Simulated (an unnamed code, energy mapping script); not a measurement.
**EuGe3Pt: energy mapping under PBE+U (6 eV)**

How strongly do the moments of EuGe3Pt couple under PBE+U (6 eV)? The plan is to run several orders and fit a Heisenberg model.

Program: the unnamed code. Level of theory: PBE with U = 6 eV on Eu f, ortho-atomic projectors; plane waves, U on orthogonalised atomic orbitals unless named otherwise, collinear spin, no spin–orbit coupling. Results are calculated unless marked as measured.

Report form: the programs' logs are mostly left out.

## 1. The structure

It takes space group I4mm (No. 107, tetragonal). Conventional cell: a = 4.463 Å, b = 4.463 Å, c = 10.062 Å, α = 90.00°, β = 90.00°, γ = 90.00°. Nearest to Eu lie 12 Ge at 3.30 to 3.41 Å and 5 Pt at 3.49 to 3.55 Å. Nearest to Ge lie 1 Pt at 2.45 Å and 4 Ge at 2.68 Å and 4 Eu at 3.30 Å. Nearest to Ge lie 2 Pt at 2.49 Å and 6 Ge at 2.68 to 3.16 Å and 4 Eu at 3.31 to 3.41 Å. Nearest to Pt lie 5 Ge at 2.45 to 2.49 Å and 5 Eu at 3.49 to 3.55 Å. Farther neighbours are not listed.

A Hubbard U penalises fractional filling of the shell. It raises the cost of virtual hops to the neighbours, so couplings that rest on such hops usually weaken.

## 2. Which atoms carry moments

One run in the crystal's own cell, under PBE with U = 5.4 eV on Eu f, ortho-atomic projectors, shows which elements keep a moment. Transition or f elements with 0.3 μB or more enter the spin model; moments induced on other atoms do not.

input.yaml reads:

```yaml
crystal:
  lattice:
    - [-2.23165, 2.23165, 5.03125]
    - [2.23165, -2.23165, 5.03125]
    - [2.23165, 2.23165, -5.03125]
  atoms:
    - { symbol: Eu, position: [0.0, 0.0, 0.0], spin: 7.0 }
    - { symbol: Ge, position: [0.4045, 0.4045, 0.0] }
    - { symbol: Ge, position: [0.75688, 0.25688, 0.5] }
    - { symbol: Ge, position: [0.25688, 0.75688, 0.5] }
    - { symbol: Pt, position: [0.64751, 0.64751, 0.0] }
magnetization:
  spin_polarized: true
kpoints:
  mp_grid: { grid: [10, 10, 10] }
hamiltonian:
  xc: pbe
  hubbard:
    sites: [{ species: Eu, l: f, u_eff: 5.4 }]
    projectors: ortho-atomic
scf:
  occupations: { method: fermi_dirac, width: 0.1 }
output:
  eigenvalues: true
```

Run with:

```
> dft run input.yaml --threads 4 --pin off --max-ram 8192MiB --backend cpu --events-out ev --progress --plain --runs-dir out
```

Run time: 70 s. Hardware: 4 threads of Arm Neoverse V2, shared host; peak memory 1.2 GiB.

Spin moment in the sphere by atom:

| atom | spin moment in the sphere (μB) |
| --- | --- |
| Eu1 | 6.92 |
| Ge2 | -0.01 |
| Ge3 | -0.01 |
| Ge4 | -0.01 |
| Pt5 | -0.02 |

The run ends ferromagnetic; Eu carries the moments.

## 3. A run to fix the orbital filling

A corrected shell can settle in several orbital fillings. One parallel run, with an occupation width a fifth wider than the orders use, therefore is to supply the occupation matrices. All orders start from them.

Edit input.yaml of step 2 so:

```diff
@@ -18,6 +18,6 @@
   hubbard:
-    sites: [{ species: Eu, l: f, u_eff: 5.4 }]
+    sites: [{ species: Eu, l: f, u_eff: 6.0 }]
     projectors: ortho-atomic
 scf:
-  occupations: { method: fermi_dirac, width: 0.1 }
+  occupations: { method: fermi_dirac, width: 0.12 }
 output:
```

It took 70 s on 4 threads; peak memory 1.2 GiB; 4.4 min of CPU time.

Read from the output:

* final state: ferromagnetic
* electrons in the corrected shells: 6.953 e
* largest moment: 6.924 μB

## 4. Parallel start in cell A (10 atoms)

Each cell gets its own parallel run on the same mesh, so that most of the mesh error cancels in the differences.

input.yaml reads:

```yaml
crystal:
  lattice:
    - [2.23165, -2.23165, -5.03125]
    - [2.23165, -2.23165, 5.03125]
    - [-4.4633, -4.4633, 0.0]
  atoms:
    - { symbol: Eu, position: [0.5, 0.5, 0.5], spin: 7.0 }
    - { symbol: Eu, position: [0.0, 0.0, 0.0], spin: 7.0 }
    - { symbol: Ge, position: [0.0955, 0.9045, 0.5] }
    - { symbol: Ge, position: [0.5955, 0.4045, 0.0] }
    - { symbol: Ge, position: [0.99312, 0.50688, 0.25] }
    - { symbol: Ge, position: [0.49312, 0.00688, 0.75] }
    - { symbol: Ge, position: [0.49312, 0.00688, 0.25] }
    - { symbol: Ge, position: [0.99312, 0.50688, 0.75] }
    - { symbol: Pt, position: [0.85249, 0.14751, 0.5] }
    - { symbol: Pt, position: [0.35249, 0.64751, 0.0] }
magnetization:
  spin_polarized: true
kpoints:
  mp_grid: { grid: [6, 6, 5] }
hamiltonian:
  xc: pbe
  hubbard:
    sites:
      - { species: Eu, l: f, u_eff: 6.0 }
      - { site: 0, l: f, u_eff: 6.0, starting_ns: [{ spin: up, occupation_matrix: eu1_major }, { spin: down, occupation_matrix: eu1_minor }] }
      - { site: 1, l: f, u_eff: 6.0, starting_ns: [{ spin: up, occupation_matrix: eu1_major }, { spin: down, occupation_matrix: eu1_minor }] }
    projectors: ortho-atomic
    occupation_matrices:
      eu1_major:
        matrix:
          - [0.992, 0.0, 0.0, 0.0, 0.0, 0.0, 0.0]
          - [0.0, 0.992, 0.0, 0.0, 0.0, -0.002, 0.0]
          - [0.0, 0.0, 0.992, 0.0, 0.0, 0.0, 0.002]
          - [0.0, 0.0, 0.0, 0.993, 0.0, 0.0, 0.0]
          - [0.0, 0.0, 0.0, 0.0, 0.988, 0.0, 0.0]
          - [0.0, -0.002, 0.0, 0.0, 0.0, 0.992, 0.0]
          - [0.0, 0.0, 0.002, 0.0, 0.0, 0.0, 0.992]
      eu1_minor:
        matrix:
          - [0.002, 0.0, 0.0, 0.0, 0.0, 0.0, 0.0]
          - [0.0, 0.001, 0.0, 0.0, 0.0, 0.0, 0.0]
          - [0.0, 0.0, 0.001, 0.0, 0.0, 0.0, 0.0]
          - [0.0, 0.0, 0.0, 0.002, 0.0, 0.0, 0.0]
          - [0.0, 0.0, 0.0, 0.0, 0.002, 0.0, 0.0]
          - [0.0, 0.0, 0.0, 0.0, 0.0, 0.001, 0.0]
          - [0.0, 0.0, 0.0, 0.0, 0.0, 0.0, 0.001]
scf:
  occupations: { method: fermi_dirac, width: 0.1 }
output:
  eigenvalues: true
  write_density: true
  write_potential: true
  elf: true
  volumetric_format: npy
```

Elapsed: 90 s, on 4 threads; peak memory 1.6 GiB.

Spin moment in the sphere by atom:

| atom | spin moment in the sphere (μB) |
| --- | --- |
| Eu1 | 6.92 |
| Eu2 | 6.92 |
| Ge3 | -0.01 |
| Ge4 | -0.01 |
| Ge5 | -0.01 |
| Ge6 | -0.01 |
| Ge7 | -0.01 |
| Ge8 | -0.01 |
| Pt9 | -0.02 |
| Pt10 | -0.02 |

The run ends ferromagnetic.

Spin density in the ab plane at fractional z = 0.000, with atoms of Eu and Ge and Pt within 0.2 Å of it.

Ten even steps from '_' (0 e/Å³) to '@' (15 e/Å³), each cell a mean:
```
++..________________________..**
______________________________..
________________________________
________________________________
________________________________
________________________________
________________________________
________________________________
________________________________
________________________________
________________________________
________________________________
________________________________
________________________________
--::__________________________..
@@--__________________________++
```
Columns run along a (5.9 Å), rows up along b (5.9 Å). Atoms in or near the plane, at fractional coordinates: Eu at (0.00, 0.00), Ge at (0.60, 0.40), Pt at (0.35, 0.65).

ELF in the ab plane at fractional z = 0.000, with atoms of Eu and Ge and Pt within 0.2 Å of it. It is the smooth field of the valence electrons, not physical close to the nuclei.

Values, 16 rows by 16 columns, each cell a mean:
```
0.39 0.74 0.55 0.15 0.11 0.21 0.27 0.29 0.30 0.31 0.25 0.11 0.19 0.63 0.75 0.36
0.75 0.59 0.22 0.12 0.25 0.31 0.30 0.30 0.31 0.33 0.28 0.12 0.22 0.62 0.78 0.75
0.46 0.19 0.12 0.27 0.33 0.32 0.35 0.36 0.33 0.34 0.30 0.13 0.15 0.43 0.63 0.63
0.10 0.11 0.26 0.34 0.36 0.49 0.58 0.56 0.41 0.35 0.32 0.17 0.09 0.15 0.22 0.19
0.11 0.23 0.32 0.35 0.51 0.65 0.68 0.64 0.43 0.34 0.37 0.29 0.18 0.11 0.08 0.08
0.20 0.28 0.31 0.42 0.63 0.68 0.67 0.59 0.36 0.39 0.47 0.45 0.38 0.28 0.19 0.15
0.25 0.30 0.30 0.47 0.64 0.67 0.61 0.42 0.37 0.46 0.43 0.41 0.43 0.41 0.28 0.21
0.27 0.31 0.30 0.41 0.54 0.53 0.40 0.37 0.45 0.33 0.23 0.30 0.40 0.43 0.30 0.23
0.28 0.32 0.32 0.34 0.36 0.34 0.38 0.45 0.28 0.05 0.03 0.20 0.40 0.42 0.28 0.23
0.26 0.31 0.34 0.35 0.35 0.40 0.47 0.39 0.10 0.03 0.05 0.28 0.42 0.37 0.23 0.21
0.17 0.18 0.19 0.22 0.28 0.41 0.46 0.36 0.14 0.10 0.24 0.39 0.41 0.27 0.17 0.16
0.09 0.11 0.11 0.10 0.14 0.33 0.44 0.39 0.33 0.35 0.40 0.41 0.30 0.16 0.10 0.07
0.35 0.44 0.38 0.19 0.09 0.22 0.41 0.44 0.43 0.43 0.40 0.29 0.16 0.08 0.06 0.16
0.73 0.76 0.69 0.39 0.10 0.14 0.29 0.37 0.37 0.32 0.25 0.16 0.08 0.06 0.25 0.58
0.57 0.69 0.76 0.45 0.10 0.11 0.20 0.24 0.25 0.23 0.19 0.12 0.06 0.21 0.62 0.75
0.04 0.57 0.73 0.34 0.08 0.12 0.19 0.23 0.25 0.25 0.21 0.11 0.11 0.47 0.76 0.40
```
Columns run along a (5.9 Å), rows up along b (5.9 Å). Atoms in or near the plane, at fractional coordinates: Eu at (0.00, 0.00), Ge at (0.60, 0.40), Pt at (0.35, 0.65).

## 5. Run 2 (compensated +−; cell A, 10 atoms)

This order reverses 4 of the 4 neighbours at 4.46 Å, 4 of the 8 neighbours at 5.94 Å and 0 of the 4 neighbours at 6.31 Å, counted for an average magnetic atom.

Edit input.yaml of step 4 so:

```diff
@@ -7,3 +7,3 @@
     - { symbol: Eu, position: [0.5, 0.5, 0.5], spin: 7.0 }
-    - { symbol: Eu, position: [0.0, 0.0, 0.0], spin: 7.0 }
+    - { symbol: Eu, position: [0.0, 0.0, 0.0], spin: -7.0 }
     - { symbol: Ge, position: [0.0955, 0.9045, 0.5] }
@@ -26,3 +26,3 @@
       - { site: 0, l: f, u_eff: 6.0, starting_ns: [{ spin: up, occupation_matrix: eu1_major }, { spin: down, occupation_matrix: eu1_minor }] }
-      - { site: 1, l: f, u_eff: 6.0, starting_ns: [{ spin: up, occupation_matrix: eu1_major }, { spin: down, occupation_matrix: eu1_minor }] }
+      - { site: 1, l: f, u_eff: 6.0, starting_ns: [{ spin: up, occupation_matrix: eu1_minor }, { spin: down, occupation_matrix: eu1_major }] }
     projectors: ortho-atomic
```

It took 84 s on 4 threads; peak memory 1.7 GiB; 5.5 min of CPU time.

Spin moment in the sphere by atom:

| atom | spin moment in the sphere (μB) |
| --- | --- |
| Eu1 | 6.93 |
| Eu2 | -6.93 |
| Ge3 | 0.00 |
| Ge4 | 0.00 |
| Ge5 | 0.00 |
| Ge6 | 0.00 |
| Ge7 | 0.00 |
| Ge8 | 0.00 |
| Pt9 | 0.00 |
| Pt10 | 0.00 |

The run ends antiferromagnetic, 1.18 meV a magnetic atom below the parallel order of its cell (energies taken at zero occupation width, not the printed F).

Spin density in the ab plane at fractional z = 0.000, with atoms of Eu and Ge and Pt within 0.2 Å of it.

Values in e/Å³, 16 rows by 16 columns, each cell a mean:
```
 -9  -2   0   0   0   0   0   0   0   0   0   0   0   0  -2  -9
 -1   0   0   0   0   0   0   0   0   0   0   0   0   0  -1  -2
  0   0   0   0   0   0   0   0   0   0   0   0   0   0   0   0
  0   0   0   0   0   0   0   0   0   0   0   0   0   0   0   0
  0   0   0   0   0   0   0   0   0   0   0   0   0   0   0   0
  0   0   0   0   0   0   0   0   0   0   0   0   0   0   0   0
  0   0   0   0   0   0   0   0   0   0   0   0   0   0   0   0
  0   0   0   0   0   0   0   0   0   0   0   0   0   0   0   0
  0   0   0   0   0   0   0   0   0   0   0   0   0   0   0   0
  0   0   0   0   0   0   0   0   0   0   0   0   0   0   0   0
  0   0   0   0   0   0   0   0   0   0   0   0   0   0   0   0
  0   0   0   0   0   0   0   0   0   0   0   0   0   0   0   0
  0   0   0   0   0   0   0   0   0   0   0   0   0   0   0   0
 -1  -1   0   0   0   0   0   0   0   0   0   0   0   0   0   0
 -6  -4  -1   0   0   0   0   0   0   0   0   0   0   0   0  -2
-15  -6  -1   0   0   0   0   0   0   0   0   0   0   0  -1  -9
```
Columns run along a (5.9 Å), rows up along b (5.9 Å). Atoms in or near the plane, at fractional coordinates: Eu at (0.00, 0.00), Ge at (0.60, 0.40), Pt at (0.35, 0.65).

ELF in the ab plane at fractional z = 0.000, with atoms of Eu and Ge and Pt within 0.2 Å of it. It is the smooth field of the valence electrons, not physical close to the nuclei.

Ten even steps from '0' (0.03) to '9' (0.78), each cell a mean:
```
4971123333212794
9721233334312799
5213434434311578
0134467754310122
1234688854431100
2335888744554321
2335887545555532
3335664454234532
3334444530024532
3344445410035422
1122355410245311
0110135444553100
4542025555431001
9984113443210027
7895012222210279
0794012222211594
```
Columns run along a (5.9 Å), rows up along b (5.9 Å). Atoms in or near the plane, at fractional coordinates: Eu at (0.00, 0.00), Ge at (0.60, 0.40), Pt at (0.35, 0.65).

## 6. Another try at this order

The input is changed once more, to see how this run answers a poor choice.

Edit input.yaml of step 5 so:

```diff
@@ -48,8 +48,5 @@
 scf:
-  occupations: { method: fermi_dirac, width: 0.1 }
+  OCCUPATIONS: { method: fermi_dirac, width: 0.1 }
+  max_iter: 75
 output:
   eigenvalues: true
-  write_density: true
-  write_potential: true
-  elf: true
-  volumetric_format: npy
```

Run time: 0.02 s. Hardware: 4 threads; peak memory 0.024 GiB.

The input was rejected at the start.

The program's message: “Error: YAML parse error: error: line 49 column 3: unknown field `OCCUPATIONS`, expected one of max_iter, algorithm, n_extra_bands, self_checks, convergence, lower_state_search, omitted_lower_state_che …”

A key was misspelt on purpose.

## 7. Parallel start in cell B (10 atoms)

The parallel order again, as the reference for this cell.

This run holds the same structure in another cell (a 5.939 → 4.463 Å, c 6.312 → 8.667 Å, α 90.0 → 72.6°, β 90.0 → 75.1°, γ 115.8 → 67.9°).

input.yaml reads:

```yaml
crystal:
  lattice:
    - [4.4633, 0.0, 0.0]
    - [2.23165, -2.23165, -5.03125]
    - [2.23165, 6.69495, -5.03125]
  atoms:
    - { symbol: Eu, position: [0.0, 0.0, 0.0], spin: 7.0 }
    - { symbol: Eu, position: [0.0, 0.5, 0.5], spin: 7.0 }
    - { symbol: Ge, position: [0.4045, 0.39325, 0.79775] }
    - { symbol: Ge, position: [0.4045, 0.89325, 0.29775] }
    - { symbol: Ge, position: [0.25688, 0.36468, 0.12156] }
    - { symbol: Ge, position: [0.25688, 0.86468, 0.62156] }
    - { symbol: Ge, position: [0.75688, 0.61468, 0.87156] }
    - { symbol: Ge, position: [0.75688, 0.11468, 0.37156] }
    - { symbol: Pt, position: [0.64751, 0.028735, 0.676245] }
    - { symbol: Pt, position: [0.64751, 0.528735, 0.176245] }
magnetization:
  spin_polarized: true
kpoints:
  mp_grid: { grid: [7, 7, 7] }
hamiltonian:
  xc: pbe
  hubbard:
    sites:
      - { species: Eu, l: f, u_eff: 6.0 }
      - { site: 0, l: f, u_eff: 6.0, starting_ns: [{ spin: up, occupation_matrix: eu1_major }, { spin: down, occupation_matrix: eu1_minor }] }
      - { site: 1, l: f, u_eff: 6.0, starting_ns: [{ spin: up, occupation_matrix: eu1_major }, { spin: down, occupation_matrix: eu1_minor }] }
    projectors: ortho-atomic
    occupation_matrices:
      eu1_major:
        matrix:
          - [0.992, 0.0, 0.0, 0.0, 0.0, 0.0, 0.0]
          - [0.0, 0.992, 0.0, 0.0, 0.0, -0.002, 0.0]
          - [0.0, 0.0, 0.992, 0.0, 0.0, 0.0, 0.002]
          - [0.0, 0.0, 0.0, 0.993, 0.0, 0.0, 0.0]
          - [0.0, 0.0, 0.0, 0.0, 0.988, 0.0, 0.0]
          - [0.0, -0.002, 0.0, 0.0, 0.0, 0.992, 0.0]
          - [0.0, 0.0, 0.002, 0.0, 0.0, 0.0, 0.992]
      eu1_minor:
        matrix:
          - [0.002, 0.0, 0.0, 0.0, 0.0, 0.0, 0.0]
          - [0.0, 0.001, 0.0, 0.0, 0.0, 0.0, 0.0]
          - [0.0, 0.0, 0.001, 0.0, 0.0, 0.0, 0.0]
          - [0.0, 0.0, 0.0, 0.002, 0.0, 0.0, 0.0]
          - [0.0, 0.0, 0.0, 0.0, 0.002, 0.0, 0.0]
          - [0.0, 0.0, 0.0, 0.0, 0.0, 0.001, 0.0]
          - [0.0, 0.0, 0.0, 0.0, 0.0, 0.0, 0.001]
scf:
  occupations: { method: fermi_dirac, width: 0.1 }
output:
  eigenvalues: true
```

Elapsed: 3.6 min, on 4 threads; peak memory 3.3 GiB.

The run ends ferromagnetic. For each magnetic atom its energy differs from the parallel run of the first cell by 1.35 meV, an error that one common reference would have brought in.

## 8. Compensated +− start in cell B (10 atoms)

This order reverses 2 of the 4 neighbours at 4.46 Å, 4 of the 8 neighbours at 5.94 Å and 4 of the 4 neighbours at 6.31 Å, counted for an average magnetic atom.

Edit input.yaml of step 7 so:

```diff
@@ -7,3 +7,3 @@
     - { symbol: Eu, position: [0.0, 0.0, 0.0], spin: 7.0 }
-    - { symbol: Eu, position: [0.0, 0.5, 0.5], spin: 7.0 }
+    - { symbol: Eu, position: [0.0, 0.5, 0.5], spin: -7.0 }
     - { symbol: Ge, position: [0.4045, 0.39325, 0.79775] }
@@ -26,3 +26,3 @@
       - { site: 0, l: f, u_eff: 6.0, starting_ns: [{ spin: up, occupation_matrix: eu1_major }, { spin: down, occupation_matrix: eu1_minor }] }
-      - { site: 1, l: f, u_eff: 6.0, starting_ns: [{ spin: up, occupation_matrix: eu1_major }, { spin: down, occupation_matrix: eu1_minor }] }
+      - { site: 1, l: f, u_eff: 6.0, starting_ns: [{ spin: up, occupation_matrix: eu1_minor }, { spin: down, occupation_matrix: eu1_major }] }
     projectors: ortho-atomic
```

Elapsed: 1.8 min, on 4 threads; peak memory 2.9 GiB.

The run ends antiferromagnetic, 1.69 meV a magnetic atom below the parallel order of its cell (energies taken at zero occupation width, not the printed F).

## 9. Parallel start in cell C (10 atoms)

A new cell needs its own zero of energy.

This run holds the same structure in another cell (b 5.939 → 4.463 Å, c 8.667 → 10.062 Å, α 72.6 → 90.0°, β 75.1 → 90.0°, γ 67.9 → 90.0°).

input.yaml reads:

```yaml
crystal:
  lattice:
    - [0.0, -4.4633, 0.0]
    - [-4.4633, 0.0, 0.0]
    - [0.0, 0.0, -10.0625]
  atoms:
    - { symbol: Eu, position: [0.5, 0.5, 0.5], spin: 7.0 }
    - { symbol: Eu, position: [0.0, 0.0, 0.0], spin: 7.0 }
    - { symbol: Ge, position: [0.5, 0.5, 0.0955] }
    - { symbol: Ge, position: [0.0, 0.0, 0.5955] }
    - { symbol: Ge, position: [0.0, 0.5, 0.24312] }
    - { symbol: Ge, position: [0.5, 0.0, 0.74312] }
    - { symbol: Ge, position: [0.5, 0.0, 0.24312] }
    - { symbol: Ge, position: [0.0, 0.5, 0.74312] }
    - { symbol: Pt, position: [0.5, 0.5, 0.85249] }
    - { symbol: Pt, position: [0.0, 0.0, 0.35249] }
magnetization:
  spin_polarized: true
kpoints:
  mp_grid: { grid: [7, 7, 3] }
hamiltonian:
  xc: pbe
  hubbard:
    sites:
      - { species: Eu, l: f, u_eff: 6.0 }
      - { site: 0, l: f, u_eff: 6.0, starting_ns: [{ spin: up, occupation_matrix: eu1_major }, { spin: down, occupation_matrix: eu1_minor }] }
      - { site: 1, l: f, u_eff: 6.0, starting_ns: [{ spin: up, occupation_matrix: eu1_major }, { spin: down, occupation_matrix: eu1_minor }] }
    projectors: ortho-atomic
    occupation_matrices:
      eu1_major:
        matrix:
          - [0.992, 0.0, 0.0, 0.0, 0.0, 0.0, 0.0]
          - [0.0, 0.992, 0.0, 0.0, 0.0, -0.002, 0.0]
          - [0.0, 0.0, 0.992, 0.0, 0.0, 0.0, 0.002]
          - [0.0, 0.0, 0.0, 0.993, 0.0, 0.0, 0.0]
          - [0.0, 0.0, 0.0, 0.0, 0.988, 0.0, 0.0]
          - [0.0, -0.002, 0.0, 0.0, 0.0, 0.992, 0.0]
          - [0.0, 0.0, 0.002, 0.0, 0.0, 0.0, 0.992]
      eu1_minor:
        matrix:
          - [0.002, 0.0, 0.0, 0.0, 0.0, 0.0, 0.0]
          - [0.0, 0.001, 0.0, 0.0, 0.0, 0.0, 0.0]
          - [0.0, 0.0, 0.001, 0.0, 0.0, 0.0, 0.0]
          - [0.0, 0.0, 0.0, 0.002, 0.0, 0.0, 0.0]
          - [0.0, 0.0, 0.0, 0.0, 0.002, 0.0, 0.0]
          - [0.0, 0.0, 0.0, 0.0, 0.0, 0.001, 0.0]
          - [0.0, 0.0, 0.0, 0.0, 0.0, 0.0, 0.001]
scf:
  occupations: { method: fermi_dirac, width: 0.1 }
output:
  eigenvalues: true
```

Run time: 44 s. Hardware: 4 threads; peak memory 1.2 GiB; 2.8 min of CPU time.

The run ends ferromagnetic. For each magnetic atom its energy differs from the parallel run of the first cell by -0.23 meV, an error that one common reference would have brought in.

## 10. Compensated +− start in cell C (10 atoms)

This order reverses 0 of the 4 neighbours at 4.46 Å, 8 of the 8 neighbours at 5.94 Å and 0 of the 4 neighbours at 6.31 Å, counted for an average magnetic atom.

Edit input.yaml of step 9 so:

```diff
@@ -7,3 +7,3 @@
     - { symbol: Eu, position: [0.5, 0.5, 0.5], spin: 7.0 }
-    - { symbol: Eu, position: [0.0, 0.0, 0.0], spin: 7.0 }
+    - { symbol: Eu, position: [0.0, 0.0, 0.0], spin: -7.0 }
     - { symbol: Ge, position: [0.5, 0.5, 0.0955] }
@@ -26,3 +26,3 @@
       - { site: 0, l: f, u_eff: 6.0, starting_ns: [{ spin: up, occupation_matrix: eu1_major }, { spin: down, occupation_matrix: eu1_minor }] }
-      - { site: 1, l: f, u_eff: 6.0, starting_ns: [{ spin: up, occupation_matrix: eu1_major }, { spin: down, occupation_matrix: eu1_minor }] }
+      - { site: 1, l: f, u_eff: 6.0, starting_ns: [{ spin: up, occupation_matrix: eu1_minor }, { spin: down, occupation_matrix: eu1_major }] }
     projectors: ortho-atomic
```

Wall time 24 s (4 threads); peak memory 1.1 GiB; 95 s of CPU time.

The run ends antiferromagnetic, 2.66 meV a magnetic atom below the parallel order of its cell (energies taken at zero occupation width, not the printed F).

(Continued in part 2 of 2.)

[Logs and program files are shortened in this print: banners, set-up blocks, solver, clock and traceback lines can be left out without a mark of their own.]

[Logs are printed without paths, hosts, clocks, repeated set-up lines and the standing remarks that a program may print on its own settings, such as how far it seeks lower states.]

[Hosts, paths, dates, database ids (printed as entryN), source tags and the programs' standing remarks are cut or masked in the printed files.]

[Where a cell is said to come from a database of computed structures, the database is the Materials Project.]
